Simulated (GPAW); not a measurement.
## Cl K-edge XANES of InCl (Cmcm)

What does one-electron theory with a core hole give for the Cl K edge of InCl (Cmcm)?

Calculated with GPAW 26.7.0; X-ray absorption from dipole matrix elements to empty bands, plane-wave PAW LDA.

## Step 1: The structure

Symmetry: Cmcm, No. 63, orthorhombic system. The conventional cell has a = 4.327 Å, b = 12.215 Å, c = 4.434 Å, α = 90.00°, β = 90.00°, γ = 90.00°. In has 5 Cl at 2.82 to 3.16 Å nearest. Nearest to Cl lie 5 In at 2.82 to 3.16 Å. Farther neighbours and most contacts between anions are not listed.

## Step 2: The field without a hole

The ground state comes first: it tells whether the system has a gap, which decides how the excited electron is treated.

Input file scf.py:

```python
import numpy as np
from ase import Atoms
from ase.parallel import parprint, paropen
from gpaw import GPAW, PW, FermiDirac, Mixer, MixerDif, setup_paths
from gpaw.test import gen
setup_paths.insert(0, '.')
gen('Cl', name='nch1s', xcname='LDA', corehole=(1, 0, 0), write_xml=True)
from gpaw.mpi import world
world.barrier()

atoms = Atoms('In2Cl2',
    cell=[[2.16343599, -6.10763665, 0],
     [2.16343599, 6.10763665, 0],
     [0, 0, 4.43369647]],
    scaled_positions=[[0.60969874, 0.39030126, 0.25],
     [0.39030126, 0.60969874, 0.75],
     [0.1595731, 0.8404269, 0.75],
     [0.8404269, 0.1595731, 0.25]],
    pbc=True)
atoms.calc = calc = GPAW(legacy_gpaw=True, mode=PW(430), xc='LDA', setups={2: 'nch1s'},
    kpts={'size': (6, 6, 6), 'gamma': True}, occupations=FermiDirac(0.05),
    charge=0, mixer=Mixer(0.1, 5, 50), maxiter=150,
    convergence={'density': 0.0001}, txt='scf.txt')
energy = atoms.get_potential_energy() + calc.get_reference_energy()
ef = calc.get_fermi_level()
out = dict(energy=energy, fermi=ef, forces=atoms.get_forces().tolist())
parprint(f'all-electron energy {energy:.4f} eV, Fermi level {ef:.4f} eV')
ev = np.array([[calc.get_eigenvalues(k, s) for k in range(len(calc.get_ibz_k_points()))] for s in range(calc.get_number_of_spins())])
out['homo'], out['lumo'], out['counts'] = ev[ev < ef].max(), ev[ev > ef].min(), sorted(set((ev < ef).sum((0, 2)).tolist()))
out['filled'] = (ev[:, 0] < ef).sum(1).tolist()
import json
with paropen('out.json', 'w') as f:
    json.dump(out, f)
```

On the command line:

```console
$ OMP_NUM_THREADS=1 mpirun -n 4 gpaw python scf.py
```

Numbers of over 12 decimals in the logs are rounded to 6 here.

The program printed:

```text
Input parameters:
  convergence: {density: 0.0001}
  kpts: {gamma: True,
         size: (6, 6, 6)}
  maxiter: 150
  mixer: {backend: pulay,
          beta: 0.1,
          method: separate,
          nmaxold: 5,
          weight: 50}
  mode: {ecut: 430.0,
         name: pw}
  occupations: {fixmagmom: False,
                name: fermi-dirac,
                width: 0.05}
  setups: {2: nch1s}

Initialize ...

[... PAW data sets ...]

Reference energy: -344706.840114  # eV

Spin-paired calculation

[... convergence settings ...]
Symmetries present (total): 2
  [... symmetry matrices ...]

216 k-points: 6 x 6 x 6 Monkhorst-Pack grid + [1/12,1/12,1/12]
68 k-points in the irreducible part of the Brillouin zone
       k-points in crystal coordinates                weights
   0:     0.00000000    0.00000000    0.00000000          1/216
   1:     0.00000000    0.00000000    0.16666667          2/216
   2:     0.00000000    0.00000000    0.33333333          2/216
   3:     0.00000000    0.00000000    0.50000000          1/216
   4:     0.16666667   -0.16666667   -0.33333333          2/216
   5:     0.16666667   -0.16666667   -0.16666667          2/216
   6:     0.16666667   -0.16666667    0.00000000          2/216
   7:     0.16666667   -0.16666667    0.16666667          2/216
   8:     0.16666667   -0.16666667    0.33333333          2/216
   9:     0.16666667   -0.16666667    0.50000000          2/216
          ...
  67:     0.50000000    0.50000000    0.50000000          1/216

Wave functions: Plane wave expansion
  Cutoff energy: 430.000 eV
  Number of coefficients (min, max): 2350, 2428
  Pulay-stress correction: 0.000000 eV/Ang^3 (de/decut=0.000000)
  Using FFTW library
  Wavefunction extrapolation:
    Improved wavefunction reuse through dual PAW basis

Occupation numbers: Fermi-Dirac:
  width: 0.0500  # eV

Eigensolver
   Davidson(niter=2)

Densities:
  Coarse grid: 32*32*24 grid
  Fine grid: 64*64*48 grid
  Total Charge: 0.000000

Density mixing:
  Method: separate
  Backend: pulay
  Linear mixing parameter: 0.1
  old densities: 5
  Width of damping distribution: 1.1
  Damping of long wavelength oscillations: 50

[... Hamiltonian set-up ...]
Number of atoms: 4
Number of atomic orbitals: 26
Number of bands in calculation: 26
Number of valence electrons: 40
Bands to converge: occupied

... initialized

Initializing position-dependent things.

Density initialized from atomic densities
Creating initial wave functions:
  26 bands from LCAO basis set

             Cl

           In

         In

       Cl

Atomic positions and initial magnetic moments

Positions:
   0 In     2.163436   -1.340000    1.108424    ( 0.0000,  0.0000,  0.0000)
   1 In     2.163436    1.340000    3.325272    ( 0.0000,  0.0000,  0.0000)
   2 Cl     2.163436    4.158408    3.325272    ( 0.0000,  0.0000,  0.0000)
   3 Cl     2.163436   -4.158408    1.108424    ( 0.0000,  0.0000,  0.0000)

Unit cell:
           periodic     x           y           z      points  spacing
  1. axis:    yes    2.163436   -6.107637    0.000000    32     0.1275
  2. axis:    yes    2.163436    6.107637    0.000000    32     0.1275
  3. axis:    yes    0.000000    0.000000    4.433696    24     0.1847

  Lengths:   6.479482   6.479482   4.433696
  Angles:   90.000000  90.000000 140.989857

Effective grid spacing dv^(1/3) = 0.1683

iter:   1   -14.527260
iter:   2   -14.374244   -1.88  -1.38
iter:   3   -14.153541   -1.98  -1.47
iter:   4   -14.132620   -2.90  -1.74
iter:   5   -14.127841   -3.40  -2.00
iter:   6   -14.126778c  -3.90  -2.38
iter:   7   -14.126424c  -4.72  -2.82
iter:   8   -14.126574c  -4.42  -3.01
iter:   9   -14.126381c  -5.05  -3.16
iter:  10   -14.126380c  -6.06  -3.61
iter:  11   -14.126381c  -6.82  -3.67
iter:  12   -14.126379c  -6.76  -4.06c
iter:  13   -14.126379c  -6.71  -4.44c
iter:  14   -14.126379c  -7.78c -4.46c

Converged after 14 iterations.

Dipole moment: (-0.000000, -0.000000, -0.000000) |e|*Ang

Energy contributions relative to reference atoms: (reference = -344706.840114)

Kinetic:        +27.699211
Potential:      -28.948023
External:        +0.000000
XC:             -13.342829
Entropy (-ST):   -0.000001
Local:           +0.465263
SIC:             +0.000000
--------------------------
Free energy:    -14.126379
Extrapolated:   -14.126379

Showing only first 2 kpts
 Kpt  Band  Eigenvalues  Occupancy
  0    18      0.38578    2.00000
  0    19      2.16538    2.00000
  0    20      6.57034    0.00000
  0    21      7.28525    0.00000

  1    18      0.77539    2.00000
  1    19      2.21609    2.00000
  1    20      6.23024    0.00000
  1    21      6.79077    0.00000

Fermi level: 3.67942

Gap: 1.087 eV
Transition (v -> c):
  (s=0, k=40, n=19, [0.33, 0.17, 0.00]) -> (s=0, k=66, n=20, [0.50, 0.50, 0.33])
Direct/indirect transitions are different
Direct gap: 1.398 eV
Transition at: (s=0, k=40, n=19, [0.33, 0.17, 0.00])

Forces in eV/Ang:
  0 In    0.00000   -0.14955    0.00000
  1 In    0.00000    0.14955   -0.00000
  2 Cl    0.00000    0.00657   -0.00000
  3 Cl    0.00000   -0.00657   -0.00000
Scalar-relativistic atomic LDA calculation for Cl (Chlorine, Z=17)
Core hole in 1s state (1s occupation: 2.0)
450 radial gridpoints.
|------------------------------------------------|
|------------------------------------------------|
[... the atom generator's iteration count ...]

Energy contributions:
-------------------------
Kinetic:     +461.711596
XC:           -26.712365
Potential:   -895.068763
-------------------------
Total:       -460.069532

state      eigenvalue         ekin         rmax
-----------------------------------------------
1s^2.0 :  -100.742161   137.761138        0.060
2s^2.0 :    -9.249220    21.499282        0.363
2p^6.0 :    -7.042117    20.643037        0.301
3s^2.0 :    -0.760282     3.449200        1.278
3p^5.0 :    -0.319739     2.486826        1.424
-----------------------------------------------
(units: Bohr and Hartree)

Generating PAW setup
Kinetic energy of the core from tauc = 443.785911
Cutoffs:
rc(s)=1.500
rc(p)=1.500
rc(d)=1.500
rc(vbar)=1.350
rc(comp)=1.500
rc(nct)=1.500

Kinetic energy of the core states: 442.379064
Charge: 0.0
Core electrons: 10.0
Valence electrons: 7.0
Pseudo-core charge: 0.174518
Shape function alpha=4.444
Pseudo-electron charge 7.502891
state    eigenvalue         norm
--------------------------------
3s(2) :    -0.760282     1.143215
*s    :     0.239718
3p(5) :    -0.319739     1.008389
*p    :     0.680261
*d    :     0.000000
--------------------------------

Diagonalizing with gridspacing h=0.050

state   all-electron     PAW
-------------------------------
3s:      -0.760282    -0.760987
3p:      -0.319739    -0.320416
*d:                    0.046341
*f:                    0.076040
-------------------------------
all-electron energy -344720.9665 eV, Fermi level 3.6794 eV
```

Wall time 35 s (4 MPI ranks of Arm Neoverse N1, shared host); peak memory 0.22 GiB; 2.3 min of CPU time.

The mesh shows a gap of 1.09 eV, so the hole is first treated in a charged cell, without the excited electron.

## Step 3: Spectrum without a core hole, Cl atom 3

Without a hole the spectrum is the empty density of states of the right symmetry on the absorber, weighted by matrix elements. It needs only the small cell and serves as the baseline. The data set with a hole of occupation 0 only carries the core orbital.

The absorber has 1 In at 2.82 Å and 4 In at 3.16 Å (distorted square pyramidal, site symmetry m2m).

Input file xas.py:

```python
import numpy as np
from ase import Atoms
from ase.parallel import parprint, paropen
from gpaw import GPAW, PW, FermiDirac, Mixer, MixerDif, setup_paths
from gpaw.test import gen
setup_paths.insert(0, '.')
gen('Cl', name='nch1s', xcname='LDA', corehole=(1, 0, 0), write_xml=True)
from gpaw.mpi import world
world.barrier()

atoms = Atoms('In2Cl2',
    cell=[[2.16343599, -6.10763665, 0],
     [2.16343599, 6.10763665, 0],
     [0, 0, 4.43369647]],
    scaled_positions=[[0.60969874, 0.39030126, 0.25],
     [0.39030126, 0.60969874, 0.75],
     [0.1595731, 0.8404269, 0.75],
     [0.8404269, 0.1595731, 0.25]],
    pbc=True)
atoms.calc = calc = GPAW(legacy_gpaw=True, mode=PW(430), xc='LDA', setups={2: 'nch1s'},
    kpts={'size': (6, 6, 6), 'gamma': True}, occupations=FermiDirac(0.02),
    charge=0, mixer=Mixer(0.1, 5, 50), maxiter=150,
    convergence={'density': 0.0001}, txt='scf.txt')
energy = atoms.get_potential_energy() + calc.get_reference_energy()
ef = calc.get_fermi_level()
out = dict(energy=energy, fermi=ef, forces=atoms.get_forces().tolist())
parprint(f'all-electron energy {energy:.4f} eV, Fermi level {ef:.4f} eV')
ev = np.array([[calc.get_eigenvalues(k, s) for k in range(len(calc.get_ibz_k_points()))] for s in range(calc.get_number_of_spins())])
out['homo'], out['lumo'], out['counts'] = ev[ev < ef].max(), ev[ev > ef].min(), sorted(set((ev < ef).sum((0, 2)).tolist()))
out['filled'] = (ev[:, 0] < ef).sum(1).tolist()

from ase.units import Ha
from gpaw.xas import dipole_matrix_elements
nb = int(calc.get_number_of_electrons() / 2) + 73
top, nb = nb, nb + 8 + nb // 12
nscf = calc.fixed_density(kpts={'size': (4, 4, 4), 'gamma': True}, nbands=nb,
    convergence={'bands': top, 'eigenstates': 1e-5}, maxiter=60, txt='nscf.txt')
cell = atoms.cell.array
ops = [cell.T @ U.T @ np.linalg.inv(cell.T) for U in nscf.wfs.kd.symmetry.op_scc]
filled = [20]  # bands filled in the ground state, by spin
E = np.arange(-25, 34, 0.1)
fwhm = np.interp(E, [4, 25], [0.9, 3.5])
Y, X, zero, highest = 0, 0, 1e9, 1e9
for spin in range(nscf.get_number_of_spins()):
    wfs = nscf.wfs
    A = dipole_matrix_elements(wfs.setups[2])
    eps = np.zeros((wfs.kd.nibzkpts, nb))
    d = np.zeros((3, A.shape[1], wfs.kd.nibzkpts, nb), complex)
    for kpt in wfs.kpt_u:
        if kpt.s == spin and 2 in kpt.P_ani:
            eps[kpt.k] = kpt.eps_n * Ha
            d[:, :, kpt.k] = (kpt.weight * wfs.nspins / 2) ** 0.5 * np.inner(A, kpt.P_ani[2])
    world.sum(eps)
    world.sum(d)
    T = np.einsum('amkn,bmkn->abkn', d, d.conj()).real
    T = sum(np.einsum('ai,ijkn,bj->abkn', R, T, R) for R in ops) / len(ops)
    empty = np.ones_like(eps, bool) & (np.arange(nb) >= filled[spin])
    zero, highest = min(zero, eps[empty].min()), min(highest, eps[:, top - 1].min())
    lines = [(eps, T, empty)] if spin == 0 else lines + [(eps, T, empty)]
for eps, T, empty in lines:
    f = np.einsum('aakn->akn', T).reshape(3, -1)
    x = eps.ravel() - zero
    w = np.interp(x, E, fwhm) / 2.35482
    g = np.exp(-0.5 * ((E[:, None] - x) / w) ** 2) / (w * (2 * np.pi) ** 0.5)
    Y = Y + (f * empty.ravel()) @ g.T
    X = X + (f * ~empty.ravel()) @ g.T
out.update(E=E.round(2).tolist(), xas=Y.tolist(), xes=X.tolist(), zero=zero, valid=highest - zero, nk=len(eps), nb=nb)
for i in range(0, len(E), 10):
    parprint(f'{E[i]:7.2f}', *(f'{v:10.3e}' for v in Y[:, i]))
import json
with paropen('out.json', 'w') as f:
    json.dump(out, f)
```

On the command line:

```console
$ OMP_NUM_THREADS=1 mpirun -n 4 gpaw python xas.py
```

The program printed:

```text
Input parameters:
  convergence: {density: 0.0001}
  kpts: {gamma: True,
         size: (6, 6, 6)}
  maxiter: 150
  mixer: {backend: pulay,
          beta: 0.1,
          method: separate,
          nmaxold: 5,
          weight: 50}
  mode: {ecut: 430.0,
         name: pw}
  occupations: {fixmagmom: False,
                name: fermi-dirac,
                width: 0.02}
  setups: {2: nch1s}

Initialize ...

[...]
*p    :     0.680261
*d    :     0.000000
--------------------------------

Diagonalizing with gridspacing h=0.050

state   all-electron     PAW
-------------------------------
3s:      -0.760282    -0.760987
3p:      -0.319739    -0.320416
*d:                    0.046341
*f:                    0.076040
-------------------------------
all-electron energy -344720.9665 eV, Fermi level 3.6762 eV
[...]
32.00  1.719e-06  1.666e-06  1.773e-06
  33.00  1.647e-06  1.667e-06  1.784e-06
[key lines of the parts left out:]
Converged after 14 iterations.
Dipole moment: (-0.000000, -0.000000, -0.000000) |e|*Ang
Free energy:    -14.126379
Fermi level: 3.67618
```

The job ended after 78 s (4 MPI ranks; peak memory 0.3 GiB; 5.2 min of CPU time).

The Cl K spectrum, Cl atom 3, no core hole (energy from the lowest empty level; intensity scaled to a mean of 1 over the first 20 eV; polarised curves are means over the symmetry-equivalent atoms):

```
E (eV)  isotropic  ε ∥ x  ε ∥ y  ε ∥ z
 -2.00       0.00   0.00   0.00   0.00
 -1.25       0.00   0.00   0.00   0.00
 -0.50       0.03   0.03   0.03   0.02
  0.25       0.37   0.30   0.41   0.39
  1.00       1.23   1.38   1.36   0.94
  1.75       1.88   1.64   2.15   1.84
  2.50       2.19   1.76   1.78   3.02
  3.25       1.11   1.30   0.92   1.12
  4.00       1.11   1.58   0.75   1.01
  4.75       1.08   1.45   0.82   0.96
  5.50       0.68   0.55   0.95   0.56
  6.25       0.48   0.23   0.93   0.30
  7.00       0.42   0.23   0.70   0.33
  7.75       0.50   0.31   0.71   0.49
  8.50       0.67   0.42   1.09   0.51
  9.25       0.85   0.64   1.27   0.65
 10.00       0.88   0.89   0.97   0.77
 10.75       0.83   0.98   0.67   0.85
 11.50       0.90   1.02   0.69   0.98
 12.25       0.93   0.98   0.78   1.02
 13.00       0.91   0.95   0.75   1.03
 13.75       0.98   1.08   0.76   1.09
 14.50       1.06   1.19   0.85   1.13
 15.25       1.07   1.18   0.92   1.10
 16.00       1.07   1.14   0.99   1.07
 16.75       1.10   1.13   1.03   1.14
 17.50       1.13   1.12   1.01   1.27
 18.25       1.15   1.14   0.99   1.33
 19.00       1.15   1.16   1.00   1.29
 19.75       1.11   1.14   1.02   1.19
 20.50       1.04   1.07   0.99   1.06
 21.25       0.95   0.97   0.94   0.94
 22.00       0.89   0.90   0.92   0.85
 22.75       0.87   0.86   0.97   0.78
 23.50       0.90   0.85   1.08   0.75
 24.25       0.95   0.86   1.22   0.77
 25.00       1.01   0.87   1.32   0.83
 25.75       1.04   0.88   1.34   0.90
 26.50       1.05   0.91   1.28   0.96
 27.25       1.03   0.94   1.15   0.98
 28.00       0.97   0.96   1.01   0.95
 28.75       0.91   0.95   0.89   0.89
 29.50       0.85   0.91   0.81   0.82
 30.25       0.81   0.87   0.78   0.79
 31.00       0.80   0.84   0.77   0.80
 31.75       0.80   0.81   0.77   0.82
```

Main maxima below 24 eV (height): 2.3 eV (2.30), 9.7 eV (0.89) and 18.5 eV (1.16). A K edge sees empty p states on the absorber.

The same matrix elements for filled bands give the Cl K emission of Cl atom 3 (ground-state approximation; energy from the lowest empty level, largest value 1):

```
E (eV)  emission
-24.00      0.00
-23.25      0.00
-22.50      0.00
-21.75      0.00
-21.00      0.00
-20.25      0.00
-19.50      0.00
-18.75      0.00
-18.00      0.00
-17.25      0.00
-16.50      0.00
-15.75      0.00
-15.00      0.00
-14.25      0.00
-13.50      0.00
-12.75      0.00
-12.00      0.00
-11.25      0.00
-10.50      0.00
 -9.75      0.00
 -9.00      0.00
 -8.25      0.00
 -7.50      0.04
 -6.75      0.17
 -6.00      0.23
 -5.25      0.47
 -4.50      0.96
 -3.75      0.52
 -3.00      0.29
 -2.25      0.19
 -1.50      0.04
 -0.75      0.00
  0.00      0.00
  0.75      0.00
  1.50      0.00
  2.25      0.00
  3.00      0.00
```

Emission maxima: -4.4 eV (1.00).

## Step 4: Reference energy of the supercell

The photon energy needs a difference of total energies, so the cell and mesh of the coming hole run are first run without a hole.

scf.py, as its differences from that of step 2:

```diff
@@ -10,13 +10,25 @@
 
-atoms = Atoms('In2Cl2',
-    cell=[[2.16343599, -6.10763665, 0],
-     [2.16343599, 6.10763665, 0],
-     [0, 0, 4.43369647]],
-    scaled_positions=[[0.60969874, 0.39030126, 0.25],
-     [0.39030126, 0.60969874, 0.75],
-     [0.1595731, 0.8404269, 0.75],
-     [0.8404269, 0.1595731, 0.25]],
+atoms = Atoms('In8Cl8',
+    cell=[[2.16343599, -6.10763665, 4.43369647],
+     [2.16343599, 6.10763665, 4.43369647],
+     [-8.65374395, 0, 0]],
+    scaled_positions=[[0.23469874, 0.01530126, 0.8125],
+     [0.73469874, 0.51530126, 0.0625],
+     [0.23469874, 0.01530126, 0.3125],
+     [0.73469874, 0.51530126, 0.5625],
+     [0.26530126, 0.48469874, 0.9375],
+     [0.76530126, 0.98469874, 0.1875],
+     [0.26530126, 0.48469874, 0.4375],
+     [0.76530126, 0.98469874, 0.6875],
+     [0.0345731, 0.7154269, 0.9375],
+     [0.5345731, 0.2154269, 0.1875],
+     [0.0345731, 0.7154269, 0.4375],
+     [0.5345731, 0.2154269, 0.6875],
+     [0.4654269, 0.7845731, 0.8125],
+     [0.9654269, 0.2845731, 0.0625],
+     [0.4654269, 0.7845731, 0.3125],
+     [0.9654269, 0.2845731, 0.5625]],
     pbc=True)
-atoms.calc = calc = GPAW(legacy_gpaw=True, mode=PW(430), xc='LDA', setups={2: 'nch1s'},
-    kpts={'size': (6, 6, 6), 'gamma': True}, occupations=FermiDirac(0.05),
+atoms.calc = calc = GPAW(legacy_gpaw=True, mode=PW(430), xc='LDA', setups={8: 'nch1s'},
+    kpts={'size': (2, 2, 2), 'gamma': True}, occupations=FermiDirac(0.02),
     charge=0, mixer=Mixer(0.1, 5, 50), maxiter=150,
```

On the command line:

```console
$ OMP_NUM_THREADS=1 mpirun -n 4 gpaw python scf.py
```

The program printed:

```text
Input parameters:
  convergence: {density: 0.0001}
  kpts: {gamma: True,
         size: (2, 2, 2)}
  maxiter: 150
  mixer: {backend: pulay,
          beta: 0.1,
          method: separate,
          nmaxold: 5,
          weight: 50}
  mode: {ecut: 430.0,
         name: pw}
  occupations: {fixmagmom: False,
                name: fermi-dirac,
                width: 0.02}
  setups: {8: nch1s}

Initialize ...

[...]
3s(2) :    -0.760282     1.143215
*s    :     0.239718
3p(5) :    -0.319739     1.008389
*p    :     0.680261
*d    :     0.000000
--------------------------------

Diagonalizing with gridspacing h=0.050

state   all-electron     PAW
-------------------------------
3s:      -0.760282    -0.760987
3p:      -0.319739    -0.320416
*d:                    0.046341
*f:                    0.076040
-------------------------------
all-electron energy -1378883.8621 eV, Fermi level 3.8538 eV
[key lines of the parts left out:]
Converged after 14 iterations.
Dipole moment: (0.000000, -0.000000, -0.000000) |e|*Ang
Free energy:    -56.501624
Fermi level: 3.85380
```

Wall time 94 s (4 MPI ranks); peak memory 0.39 GiB.

Reference energy: -1378883.862 eV with the cores included.

(Part 1 of 3 ends here.)

[Banner, clock and machine lines of the logs are left out without a mark of their own.]

[Logs are printed without paths, hosts, clocks, repeated set-up lines and the standing remarks that a program may print on its own settings, such as how far it seeks lower states.]

[Hosts, paths, dates, database ids (printed as entryN), source tags and the programs' standing remarks are cut or masked in the printed files.]

[Lists of maxima count a maximum above −3 eV only where it reaches 4 % of the highest in the window and stands out from its surroundings by 2 % of it (1.5 % where it reaches 55 %); shoulders and weaker maxima are passed over, and of the rest the first, up to two pre-edge ones and the few strongest are named.]
